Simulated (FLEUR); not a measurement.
## CrSe2: from one collinear state to anisotropy, exchange couplings and spiral energies

Aim: the anisotropy, exchange couplings and spiral energies of CrSe2 from single passes in the potential of one collinear state.

Calculated with FLEUR MaX-R8.1; PBE; all-electron FLAPW, Dirac cores, scalar-relativistic bands.

### 1. Starting point

It takes space group P-3m1 (No. 164, trigonal). The conventional cell has a = 3.528 Å, b = 3.528 Å, c = 5.773 Å, α = 90.00°, β = 90.00°, γ = 120.00°. Cr has 6 Se at 2.49 Å nearest. Se has 3 Cr at 2.49 Å nearest. Farther neighbours and most contacts between anions are not listed.

As a file:

```cif
data_structure
_symmetry_space_group_name_H-M 'P 1'
_symmetry_Int_Tables_number 1
_cell_length_a 3.5281
_cell_length_b 3.5281
_cell_length_c 5.7730
_cell_angle_alpha 90.000
_cell_angle_beta 90.000
_cell_angle_gamma 120.000
_cell_volume 62.23
loop_
_atom_site_label
_atom_site_type_symbol
_atom_site_fract_x
_atom_site_fract_y
_atom_site_fract_z
_atom_site_occupancy
Cr1 Cr 0.00000 0.00000 0.00000 1
Se2 Se 0.66667 0.33333 0.75285 1
Se3 Se 0.33333 0.66667 0.24715 1
```

The cell comes from a database of computed structures and need not be the stable phase.

### 2. Self-consistent state

The force theorems are single passes in this state's potential, so it has to be converged first.

No symmetry is used, so that later steps may turn the spins freely; k and −k are joined. inpgen writes inp.xml from crystal.txt; cutoffs, mixing, functional, smearing and local orbitals are then set in the file. The k list scf (kpts.xml, not shown) is a Γ-centred 6×6×6 mesh; where the ranks do not divide the number of points, some are split in two of half the weight.

File inp.xml:

```
<?xml version="1.0" encoding="UTF-8" standalone="no"?>
<fleurInput fleurInputVersion="0.39">
   <comment>
      CrSe2
   </comment>
   <calculationSetup>
      <cutoffs Kmax="3.6" Gmax="10.8" GmaxXC="10.8" numbands="0"/>
      <scfLoop itmax="90" minDistance="0.00002" maxIterBroyd="15" imix="Anderson" alpha="0.05" precondParam="0.0" spinf="2.0" sdNocoIR="T"/>
      <coreElectrons ctail="F" frcor="F" kcrel="0" coretail_lmax="0"/>
      <xcFunctional name="pbe" relativisticCorrections="F"/>
      <magnetism jspins="2" l_noco="F" l_ss="F">
         <qss>0.0 0.0 0.0</qss>
         <mtNocoParams l_mperp="F" l_mtNocoPot="F" l_relaxSQA="F" mag_mixing_scheme="0" mix_RelaxWeightOffD="1.0" l_constrained="F" mix_constr="1.0"/>
         <sourceFreeMag l_sourceFree="F" l_scaleMag="F" mag_scale="1.0"/>
      </magnetism>
      <soc l_soc="F" theta="0.0" phi="0.0" spav="F"/>
      <expertModes spex="0" secvar="F"/>
      <geometryOptimization l_f="F" forcealpha="1.0" forcemix="BFGS" epsdisp="0.00001" epsforce="0.00001"/>
      <ldaU l_linMix="F" mixParam="0.05" spinf="1.0"/>
   </calculationSetup>
   <cell>
      <bzIntegration valenceElectrons="46.0" mode="hist" fermiSmearingEnergy="0.00293995">
         <kPointListSelection listName="scf"/>
         <xi:include xmlns:xi="http://www.w3.org/2001/XInclude" href="kpts.xml"> </xi:include>
      </bzIntegration>
      <xi:include xmlns:xi="http://www.w3.org/2001/XInclude" href="sym.xml"> </xi:include>
      <bulkLattice scale="1.0">
         <bravaisMatrix>
            <row-1>    6.6670781183330181     0.0000000000188973     0.0000000000000000</row-1>
            <row-2>   -3.3335390591665091     5.7738590194852479     0.0000000000000000</row-2>
            <row-3>    0.0000000000000000     0.0000000000000000    10.9094396806507401</row-3>
         </bravaisMatrix>
      </bulkLattice>
   </cell>
   <atomSpecies>
      <species name="Chromium (3.000" element="Cr" atomicNumber="24">
         <mtSphere radius="2.29" gridPoints="757" logIncrement="0.016"/>
         <atomicCutoffs lmax="8" lnonsphr="6"/>
         <electronConfig flipSpins="F">
            <coreConfig>(1s1/2) (2s1/2) (2p1/2) (2p3/2)</coreConfig>
            <valenceConfig>(3s1/2) (3p1/2) (3p3/2) (4s1/2) (3d3/2) (3d5/2)</valenceConfig>
            <stateOccupation state="(4s1/2)" spinUp="0.5" spinDown="0.5"/>
            <stateOccupation state="(3d3/2)" spinUp="1.0" spinDown="1.0"/>
            <stateOccupation state="(3d5/2)" spinUp="3.0" spinDown="0.0"/>
         </electronConfig>
         <energyParameters s="4" p="4" d="3" f="4"/>
         <lo type="SCLO" l="0" n="3" eDeriv="0"/>
         <lo type="SCLO" l="1" n="3" eDeriv="0"/>
      </species>
      <species name="Selenium (Se)" element="Se" atomicNumber="34">
         <mtSphere radius="2.29" gridPoints="757" logIncrement="0.016"/>
         <atomicCutoffs lmax="8" lnonsphr="6"/>
         <electronConfig flipSpins="F">
            <coreConfig>(1s1/2) (2s1/2) (2p1/2) (2p3/2) (3s1/2) (3p1/2) (3p3/2)</coreConfig>
            <valenceConfig>(4s1/2) (3d3/2) (3d5/2) (4p1/2) (4p3/2)</valenceConfig>
            <stateOccupation state="(4p1/2)" spinUp="0.666667" spinDown="0.666667"/>
            <stateOccupation state="(4p3/2)" spinUp="1.333333" spinDown="1.333333"/>
         </electronConfig>
         <energyParameters s="4" p="4" d="3" f="4"/>
      </species>
   </atomSpecies>
   <atomGroups>
      <atomGroup species="Chromium (3.000">
         <relPos label="                   1">.0000000000 .0000000000 .0000000000</relPos>
         <force calculate="T" relaxXYZ="TTT"/>
         <nocoParams  alpha="0.0" beta="0.0"/>
      </atomGroup>
      <atomGroup species="Selenium (Se)">
         <relPos label="                   2">-1.000/3.000 1.000/3.000 -.2471489900</relPos>
         <force calculate="T" relaxXYZ="TTT"/>
         <nocoParams  alpha="0.0" beta="0.0"/>
      </atomGroup>
      <atomGroup species="Selenium (Se)">
         <relPos label="                   3">1.000/3.000 -1.000/3.000 .2471489900</relPos>
         <force calculate="T" relaxXYZ="TTT"/>
         <nocoParams  alpha="0.0" beta="0.0"/>
      </atomGroup>
   </atomGroups>
   <output dos="F" band="F" slice="F">
      <bandDOS minEnergy="-.5*Htr" maxEnergy="0.5*Htr" sigma="0.015" storeEVData="T"/>
      <plotting iplot="0" polar="F">
         <plot TwoD="T" vec1="  1.0  0.0  0.0" vec2="  0.0  1.0  0.0" vec3="  0.0  0.0  1.0" zero="  0.0  0.0  0.0" file="plot"/>
      </plotting>
      <moessbauerParams electricFieldGradient="F" isomerShift="F" coreHyperfine="F" valenceHyperfine="F"/>
   </output>
</fleurInput>
```

File crystal.txt:

```
CrSe2
&input film=F cartesian=F /
3.52806580358  0.00000000001  0.00000000000
-1.76403290179  3.05539461212  0.00000000000
0.00000000000  0.00000000000  5.77302686280
1.8897261246
1.0 1.0 1.0

3
24 0.00000000000  0.00000000000  0.00000000000 : 3.000
34 0.66666666667  0.33333333333  0.75285101000
34 0.33333333333  0.66666666667  0.24714899000

&kpt div1=6 div2=6 div3=6 gamma=T /
```

On the command line:

```sh
OMP_NUM_THREADS=1 inpgen -f crystal.txt -nosym -noco > inpgen.log  # inp.xml is then edited as shown
OMP_NUM_THREADS=1 mpirun -n 4 fleur_MPI > fleur.log
```

The program printed:

```text
Welcome to FLEUR        (www.flapw.de)
      MaX-Release 8.1          (www.max-centre.eu)

 ========== k-point set info ==========
 Selected k-point list: scf
 k-point list type: mesh
 0 x 0 x 0
 Number of k points: 112

 ------------Calculation Setup---------------------------
 Number of MPI-tasks      :            4
 Number of PE/node        :            4
 Number of OMP-threads    :            1
 k-points in parallel     :            4
 pe's per k-point         :            1
 No of k-point loops      :           28
 Eigenvalue solver        :       lapack
 Number of basis functions:          360
 Approximate size of matrices (H+S) per k-point:         0.004 GB
 --------------------------------------------------------
 Complex matrix made real
 Complex matrix made real
 Iteration:     1   Distance:      23.32052605 me/bohr^3
 Iteration:     2   Distance:      16.28724133 me/bohr^3
 Iteration:     3   Distance:       8.97440978 me/bohr^3
 Iteration:     4   Distance:       6.95847439 me/bohr^3
 Iteration:     5   Distance:       6.93793110 me/bohr^3
 Iteration:     6   Distance:       4.08517704 me/bohr^3
 Iteration:     7   Distance:       1.99205469 me/bohr^3
 Iteration:     8   Distance:       1.31512533 me/bohr^3
 Iteration:     9   Distance:       0.25783052 me/bohr^3
 Iteration:    10   Distance:       0.22983333 me/bohr^3
 Iteration:    11   Distance:       0.07821870 me/bohr^3
 Iteration:    12   Distance:       0.03262304 me/bohr^3
 Iteration:    13   Distance:       0.02387548 me/bohr^3
 Iteration:    14   Distance:       0.02238754 me/bohr^3
 Iteration:    15   Distance:       0.00846228 me/bohr^3
 Iteration:    16   Distance:       0.00765262 me/bohr^3
 Iteration:    17   Distance:       0.00603596 me/bohr^3
 Iteration:    18   Distance:       0.00204516 me/bohr^3
 Iteration:    19   Distance:       0.00087318 me/bohr^3
 Iteration:    20   Distance:       0.00033082 me/bohr^3
 Iteration:    21   Distance:       0.00051025 me/bohr^3
 Iteration:    22   Distance:       0.00004867 me/bohr^3
 Iteration:    23   Distance:       0.00000567 me/bohr^3

 ********************************************************************
 Run finished successfully
 Stop message:
   all done
 ********************************************************************

--- out.xml (last complete iteration) ---
<iteration numberForCurrentRun="   23" overallNumber="   23">
         [... left out ...]
         <bandgap value="0.0000000000" units="eV"/>
         <sumValenceSingleParticleEnergies value="-42.4627494995" units="Htr"/>
         <FermiEnergy value="0.2206819749" units="Htr"/>
         <valenceDensity>
            <mtCharges spin="1">
               <mtCharge atomType="1" total="7.5409799" s="1.1373466" p="3.1293307" d="3.2595312" f="0.0123639"/>
               <mtCharge atomType="2" total="6.9831142" s="0.7832348" p="1.1869485" d="5.0044563" f="0.0064615"/>
               <mtCharge atomType="3" total="6.9831142" s="0.7832348" p="1.1869485" d="5.0044563" f="0.0064615"/>
            </mtCharges>
            <mtCharges spin="2">
               <mtCharge atomType="1" total="4.9728206" s="1.1048682" p="3.1155835" d="0.7348341" f="0.0143824"/>
               <mtCharge atomType="2" total="7.1855697" s="0.7834010" p="1.3974768" d="5.0012990" f="0.0026101"/>
               <mtCharge atomType="3" total="7.1855697" s="0.7834010" p="1.3974768" d="5.0012990" f="0.0026101"/>
            </mtCharges>
            <spinDependentCharge spin="1" total="24.1215524" interstitial="2.6143443" mtSpheres="21.5072082"/>
            <spinDependentCharge spin="2" total="21.8784476" interstitial="2.5344876" mtSpheres="19.3439600"/>
            <totalCharge value="46.0000000000"/>
         </valenceDensity>
         [... left out ...]
         <allElectronCharges>
            <spinDependentCharge spin="1" total="47.1215525" interstitial="2.6144626" mtSpheres="44.5070898"/>
            <spinDependentCharge spin="2" total="44.8784476" interstitial="2.5346072" mtSpheres="42.3438403"/>
            <totalCharge value="92.0000000043"/>
         </allElectronCharges>
         <magneticMomentsInMTSpheres units="muBohr">
            <globalMagMoment atomType="1" vec="0.00000   0.00000   2.56816"/>
            <localMagMoment atomType="1" vec="0.00000   0.00000   2.56816"/>
            <globalMagMoment atomType="2" vec="0.00000   0.00000  -0.20245"/>
            <localMagMoment atomType="2" vec="0.00000   0.00000  -0.20245"/>
            <globalMagMoment atomType="3" vec="0.00000   0.00000  -0.20245"/>
            <localMagMoment atomType="3" vec="0.00000   0.00000  -0.20245"/>
         </magneticMomentsInMTSpheres>
         <moessbauerParams unitsHFF="kG" unitsIS="e/bohr^3" unitsEFG="Htr/bohr^2">
         </moessbauerParams>
         <totalEnergy value="    -5911.3722480755" units="Htr">
            <sumOfEigenvalues value="    -3424.6259844499">
               <coreElectrons value="-3382.1632349504"/>
               <valenceElectrons value="-42.4627494995"/>
            </sumOfEigenvalues>
            <densityCoulombPotentialIntegral value="-9171.9968408625"/>
            <densityEffectivePotentialIntegral value="-9464.5006583578"/>
            <chargeDenXCDenIntegral value="-224.9303358455"/>
            <FockExchangeEnergyValence value="0.0000000000"/>
            <FockExchangeEnergyCore value="0.0000000000"/>
            <atomTypeDependentContributions atomType="1">
               <electronNucleiInteractionDifferentMTs value="1248.7723251673"/>
               <MadelungTerm value="-9.5521753249"/>
            </atomTypeDependentContributions>
            <atomTypeDependentContributions atomType="2">
               <electronNucleiInteractionDifferentMTs value="2924.1877766092"/>
               <MadelungTerm value="-16.8090559973"/>
            </atomTypeDependentContributions>
            <atomTypeDependentContributions atomType="3">
               <electronNucleiInteractionDifferentMTs value="2924.1877766110"/>
               <MadelungTerm value="-16.8090559971"/>
            </atomTypeDependentContributions>
            <tkbTimesEntropy value="0.0013545437"/>
            <freeEnergy value="-5911.3736026193"/>
            <extrapolationTo0K value="-5911.3729253474"/>
         </totalEnergy>
         <densityConvergence units="me/bohr^3">
            <chargeDensity spin="1" distance="0.0000032170"/>
            <chargeDensity spin="2" distance="0.0000045412"/>
            <overallChargeDensity distance="0.0000054572"/>
            <spinDensity distance="0.0000056711"/>
         </densityConvergence>
      </iteration>
```

Elapsed: 2 min, on 4 MPI ranks of Arm Neoverse V1, shared host; peak memory 0.56 GiB.

Spin moment in the muffin-tin sphere by atom:

| atom | spin moment in the muffin-tin sphere (μB) |
| --- | --- |
| Cr1 | 2.57 |
| Se2 | -0.20 |
| Se3 | -0.20 |

Read from the output:

| Property | Result |
| --- | --- |
| free energy | -160856.6703 eV |
| program's band gap on this mesh (in a metal only a level spacing) | 0 eV |
| magnetization | 2.243 μB |
| final state | ferromagnetic, with opposed induced moments |

After 23 cycles the largest moment stands at 2.57 μB.

### 3. Anisotropy by the force theorem, rung 1

Anisotropy is a small difference, so it is taken from sums over occupied states at a frozen potential, where most errors cancel.

One pass with spin–orbit coupling for each direction, from the saved density. Inversion lets half of the mesh serve, which the program's warning doesn't know. The k list mae (kpts.xml, not shown) is a Γ-centred 12×12×6 mesh.

inp.xml, as its differences from that of step 2:

```diff
@@ -6,4 +6,4 @@
    <calculationSetup>
-      <cutoffs Kmax="3.6" Gmax="10.8" GmaxXC="10.8" numbands="0"/>
-      <scfLoop itmax="90" minDistance="0.00002" maxIterBroyd="15" imix="Anderson" alpha="0.05" precondParam="0.0" spinf="2.0" sdNocoIR="T"/>
+      <cutoffs Kmax="3.6" Gmax="10.8" GmaxXC="10.8" numbands="70"/>
+      <scfLoop itmax="1" minDistance="0.00002" maxIterBroyd="15" imix="Anderson" alpha="0.05" precondParam="0.0" spinf="2.0" sdNocoIR="T"/>
       <coreElectrons ctail="F" frcor="F" kcrel="0" coretail_lmax="0"/>
@@ -15,3 +15,3 @@
       </magnetism>
-      <soc l_soc="F" theta="0.0" phi="0.0" spav="F"/>
+      <soc l_soc="T" theta="0.0" phi="0.0" spav="F"/>
       <expertModes spex="0" secvar="F"/>
@@ -22,3 +22,3 @@
       <bzIntegration valenceElectrons="46.0" mode="hist" fermiSmearingEnergy="0.00293995">
-         <kPointListSelection listName="scf"/>
+         <kPointListSelection listName="mae"/>
          <xi:include xmlns:xi="http://www.w3.org/2001/XInclude" href="kpts.xml"> </xi:include>
@@ -85,2 +85,5 @@
    </output>
+   <forceTheorem>
+      <MAE theta="0.0 1.5707963 1.5707963 0.5235988 1.0471976" phi="0.0 0.0 0.5235988 0.0 0.0"/>
+   </forceTheorem>
 </fleurInput>
```

On the command line:

```sh
OMP_NUM_THREADS=1 mpirun -n 4 fleur_MPI -warn_only > fleur.log
```

The program printed:

```text
[banner, memory and clock lines left out]
Welcome to FLEUR        (www.flapw.de)
      MaX-Release 8.1          (www.max-centre.eu)
 numbands is too small. Setting parameter to default value.
 changed numbands (input%neig) to           72
 numbands is too small. Setting parameter to default value.
 changed numbands (input%neig) to           72
 numbands is too small. Setting parameter to default value.
 changed numbands (input%neig) to           72
 numbands is too small. Setting parameter to default value.
 changed numbands (input%neig) to           72
************FLEUR-Warning*****************
Error message: k-point set is not compatible to missing time-reversal symmetry in calculation.
Error occurred in subroutine: gen_bz
Error from PE:0/4
*****************************************

 ========== k-point set info ==========
 Selected k-point list: mae
 k-point list type: mesh
 0 x 0 x 0
 Number of k points: 436

 [... set-up left out ...]
 ********************************************************************
 Run finished successfully
 Stop message:
   Forcetheorem MAE
 ********************************************************************

--- out.xml (force theorem) ---
<Forcetheorem_MAE Angles="5" units="Htr">
            <Angle theta="0.0000000" phi="0.0000000" ev-sum="-42.464147413"/>
            <Angle theta="1.5707963" phi="0.0000000" ev-sum="-42.464134190"/>
            <Angle theta="1.5707963" phi="0.5235988" ev-sum="-42.464134306"/>
            <Angle theta="0.5235988" phi="0.0000000" ev-sum="-42.464143266"/>
            <Angle theta="1.0471976" phi="0.0000000" ev-sum="-42.464136662"/>
         </Forcetheorem_MAE>
```

The job ended after 1.9 min (4 MPI ranks; peak memory 0.98 GiB).

Anisotropy energies, by row:

| axis | x | y | z | band energy less the first axis' (meV a cell) |
| --- | --- | --- | --- | --- |
| [001] | 0 | 0 | 1 | 0 |
| [100] | 1 | 0 | 0 | 0.3598 |
| [210] | 0.866 | 0.5 | 0 | 0.3567 |
| 30 degrees from [001] toward [100] | 0.5 | 0 | 0.866 | 0.1128 |
| 60 degrees from [001] toward [100] | 0.866 | 0 | 0.5 | 0.2925 |

Indices are those of the standard conventional cell; x, y, z give the same directions in the axes of the input.

### 4. Energy against the direction of the moments, rung 2

A second rung shows how far the first can be trusted.

inp.xml, as its differences from that of step 3:

```diff
@@ -6,3 +6,3 @@
    <calculationSetup>
-      <cutoffs Kmax="3.6" Gmax="10.8" GmaxXC="10.8" numbands="70"/>
+      <cutoffs Kmax="3.6" Gmax="10.8" GmaxXC="10.8" numbands="130"/>
       <scfLoop itmax="1" minDistance="0.00002" maxIterBroyd="15" imix="Anderson" alpha="0.05" precondParam="0.0" spinf="2.0" sdNocoIR="T"/>
```

The program printed:

```text
[banner, memory and clock lines left out]
Welcome to FLEUR        (www.flapw.de)
      MaX-Release 8.1          (www.max-centre.eu)
************FLEUR-Warning*****************
Error message: k-point set is not compatible to missing time-reversal symmetry in calculation.
Error occurred in subroutine: gen_bz
Error from PE:0/4
Other PEs with error messages:
     3-k-point set is not compatible to missing time-reversal symmetry in calculation.
*****************************************

 ========== k-point set info ==========
 Selected k-point list: mae
 k-point list type: mesh
[...]
********************************************************************
 Run finished successfully
 Stop message:
   Forcetheorem MAE
 ********************************************************************

--- out.xml (force theorem) ---
<Forcetheorem_MAE Angles="5" units="Htr">
            <Angle theta="0.0000000" phi="0.0000000" ev-sum="-42.464284910"/>
            <Angle theta="1.5707963" phi="0.0000000" ev-sum="-42.464271693"/>
            <Angle theta="1.5707963" phi="0.5235988" ev-sum="-42.464271809"/>
            <Angle theta="0.5235988" phi="0.0000000" ev-sum="-42.464280759"/>
            <Angle theta="1.0471976" phi="0.0000000" ev-sum="-42.464274159"/>
         </Forcetheorem_MAE>
```

Elapsed: 3.3 min, on 4 MPI ranks; peak memory 1.6 GiB; 13 min of CPU time.

Anisotropy energies, by row:

| axis | x | y | z | band energy less the first axis' (meV a cell) |
| --- | --- | --- | --- | --- |
| [001] | 0 | 0 | 1 | 0 |
| [100] | 1 | 0 | 0 | 0.3597 |
| [210] | 0.866 | 0.5 | 0 | 0.3565 |
| 30 degrees from [001] toward [100] | 0.5 | 0 | 0.866 | 0.113 |
| 60 degrees from [001] toward [100] | 0.866 | 0 | 0.5 | 0.2925 |

(Continued in part 2 of 2.)

[Logs and program files are shortened in this print: banners, set-up blocks, solver, clock and traceback lines can be left out without a mark of their own.]

[Logs are printed without paths, hosts, clocks, repeated set-up lines and the standing remarks that a program may print on its own settings, such as how far it seeks lower states.]

[Hosts, paths, dates, database ids (printed as entryN), source tags and the programs' standing remarks are cut or masked in the printed files.]

[Where a cell is said to come from a database of computed structures, the database is the Materials Project.]
